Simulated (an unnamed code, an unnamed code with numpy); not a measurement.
Computed results, one entry a study.

```xyz
2
Lattice="2.909 0.000 0.000 -1.454 2.519 0.000 0.000 0.000 2.657" Properties=species:S:1:pos:R:3 pbc="T T T" subject="Band extrema and thermoelectric coefficients of MgO" method="DFT PBEsol, scalar-relativistic, plane waves, norm-conserving pseudopotentials" program="unnamed code and the unnamed code with numpy post-processing" settings_of_one_run="cutoff 1142.88 eV, 9×9×8 k-mesh, fixed occupations, PAW set nc" cost="5 runs, 30 s in all on 4 threads of Arm Neoverse V1, shared host (the runs of this entry)" notes="Semilocal functionals usually give gaps that are too small, and light masses that are too light along with them." gap="3.167 eV, indirect" valence_band_maximum="K" conduction_band_minimum="Γ" electron_masses_m="0.292, 0.311, 0.311" hole_masses_m="0.463, 11.9, 11.9" hole_valleys="2" seebeck_coefficient_at_300_k_p_type_1e19_cm_minus3_x_y_z="571, 571, 559 µV/K"
Mg    0.000    0.000    0.000
O     0.000    1.679    1.328
```

[Launcher and loader lines and one remark on files are left out of these logs.]

[Logs are printed without paths, hosts, clocks, repeated set-up lines and the standing remarks that a program may print on its own settings, such as how far it seeks lower states.]

[Hosts, paths, dates, database ids (printed as entryN), source tags and the programs' standing remarks are cut or masked in the printed files.]
